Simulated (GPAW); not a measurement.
AlP (F-43m): refractive index against wavelength

The refractive index of AlP (F-43m) below the direct gap (3.34 eV on the mesh) is read from one computed spectrum, n = √(Re ε).

Cell: a, b, c = 3.854, 3.854, 3.854 Å (primitive vectors), 2 atoms.

Method: GPAW 26.7.0, PBE, RPA, k-mesh 15×15×15, local fields up to 60 eV, Lorentzian half width 0.2 eV.

Launch of the response step: `OMP_NUM_THREADS=1 python df.py`. The run took 2.1 min, its band step included, on 1 thread of Arm Neoverse V1 (shared host).

| wavelength (nm) | photon energy E (eV) | n |
| --- | --- | --- |
| 1550 | 0.800 | 2.7703 |
| 1310 | 0.946 | 2.7831 |
| 1064 | 1.165 | 2.8069 |
| 850 | 1.459 | 2.8485 |
| 700 | 1.771 | 2.9074 |
| 633 | 1.959 | 2.9515 |
| 532 | 2.331 | ? |

In the single-oscillator model n² − 1 = E₀E_d/(E₀² − E²), so 1/(n² − 1) = E₀/E_d − E²/(E₀E_d) is linear in E².

Working, on the rows shown:

| x = E² (eV²) | y = 1/(n² − 1) |
| --- | --- |
| 0.639837 | 0.149823 |
| 0.895757 | 0.148244 |
| 1.35784 | 0.145377 |
| 2.12762 | 0.140569 |
| 3.13716 | 0.134175 |
| 3.83641 | 0.129679 |

Means: x̄ = 1.9991, ȳ = 0.14131. Σ(x − x̄)(y − ȳ) = -0.05141, Σ(x − x̄)² = 8.164. Slope = -0.05141 / 8.164 = -0.006298; intercept = ȳ − slope · x̄ = 0.1539. Turned back into n, the line misses the rows shown by at most 0.00061.

Fill in the last column of the withheld row.

At x = 5.4314 the line gives y = 0.11969, that is 3.0585. The run gave 3.0644, so the extrapolation is off by 0.0059, 2.0 % of the range in the table.

Refitted with all rows, the slope is -0.006381 and the intercept 0.15403. These give E₀ = √(intercept/−slope) = 4.91 eV and E_d = E₀/intercept = 31.9 eV; E₀ is 1.5 times the direct gap. The electronic limit at long wavelengths, without lattice vibrations, is n = √(1 + 1/intercept) = 2.737. The cell comes from an older database entry, whose edges can be off by a per cent or so. Excitons are left out; PBE gaps are as a rule too small. The values come from a sum over the points of one k-mesh and carry its error, which grows as the direct gap shrinks.
